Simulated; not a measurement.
# CsPbF3, mode at q = (0, -0.5, -0.5) of 65.7i cm⁻¹, pattern of space group no. 127: energy from the parent against largest atomic shift, fitted and tested on a withheld row

System: CsPbF3, mode at q = (0, -0.5, -0.5) of 65.7i cm⁻¹, pattern of space group no. 127, 2 Cs, 2 Pb and 6 F in the cell. Cell as run: a = 4.814, b = 6.808, c = 6.808 Å, angles 90.0, 90.0, 90.0°, 10 atoms. From the study “What CsPbF3 (Pm-3m) distorts into”.

Method: DFT PBEsol, scalar-relativistic, plane waves, PAW; PAW set soft_1. Settings shared by all rows: cutoff 420 eV. Of the 4 patterns followed to their end from this parent, this one ends 1.26 meV/atom above the lowest, Imma. Another end point lies within 1 meV/atom; how such a difference moves with mesh and cutoff was not tested. Each path keeps the symmetry of its pattern, so a lower phase may lie along a pattern not tried. Spin-orbit coupling is left out, which can matter for the heavy elements here.

Computed values, one withheld:

| largest atomic shift (Å) | energy from the parent (meV/atom) |
| --- | --- |
| 0 | 0.000 |
| 0.04 | -0.096 |
| 0.08 | -0.378 |
| 0.14 | -1.113 |
| 0.22 | ? |
| 0.32 | -4.395 |
| 0.45 | -5.461 |
| 0.6 | -1.231 |

Choose a law, fit it, and give the withheld energy from the parent (largest atomic shift = 0.22 Å).

**Law.** Measured from the parent, where it is zero, the energy is expanded in even powers of the amplitude, as for a mode whose two signs are alike. In symbols, E = c2 u² + c4 u⁴ + c6 u⁶, with energy from the parent in meV/atom.

**Fit.** Least squares on 6 rows gives c2 = -60.0557, c4 = 171.222 and c6 = -38.6098.

| largest atomic shift (Å) | computed | fit | computed − fit |
| --- | --- | --- | --- |
| 0.04 | -0.096 | -0.0957 | -0.0003 |
| 0.08 | -0.378 | -0.3774 | -0.0006 |
| 0.14 | -1.113 | -1.1116 | -0.0014 |
| 0.32 | -4.395 | -4.3958 | 0.0008 |
| 0.45 | -5.461 | -5.4607 | -0.0003 |
| 0.6 | -1.231 | -1.2311 | 0.0001 |

The quadratic term is negative, so the parent is unstable along this mode; the fit's minimum lies at u = 0.433 Å, 5.5 meV/atom down.

**Prediction.** At largest atomic shift = 0.22 Å the law predicts -2.5100 meV/atom. The computed value is -2.511 meV/atom, 0.0010 below the prediction (under 0.1 % of it). The row lies between fitted rows, so this is an interpolation. The miss is 1.4 times the rms residual of the fit, 0.0007.

Wall times in the study that this comes from, which may hold more runs than are used here (PBEsol, CsPbF3, cutoff 420 eV), all on 4 threads of Arm Neoverse V2, shared host:

| run | atoms | k-mesh | q-mesh | runs | wall time |
| --- | --- | --- | --- | --- | --- |
| SCF | 5 | 4×4×4 | – | 1 | 0.75 s |
| cell relaxation | 5 | 6×6×6 | – | 2 | 2.6 to 6 s each |
| DFPT phonons and Raman tensors | 5 | 6×6×6 | – | 1 | 3 min |
| DFPT phonons | 5 | 6×6×6 | 2×2×2 | 3 | 2 to 2.7 min each |
| SCF | 5 | 6×6×6 | – | 2 | 1.1 to 1.3 s each |
| SCF | 10 | 6×6×6 | – | 24 | 3.5 to 14 s each |
| cell relaxation | 10 | 6×6×6 | – | 6 | 13 to 71 s each |
| DFPT phonons | 10 | 6×6×6 | – | 3 | 8.4 to 14 min each |
| SCF | 10 | 6×4×4 | – | 8 | 4.1 to 4.5 s each |

[Hosts, paths, dates, database ids (printed as entryN), source tags and the programs' standing remarks are cut or masked in the printed files.]
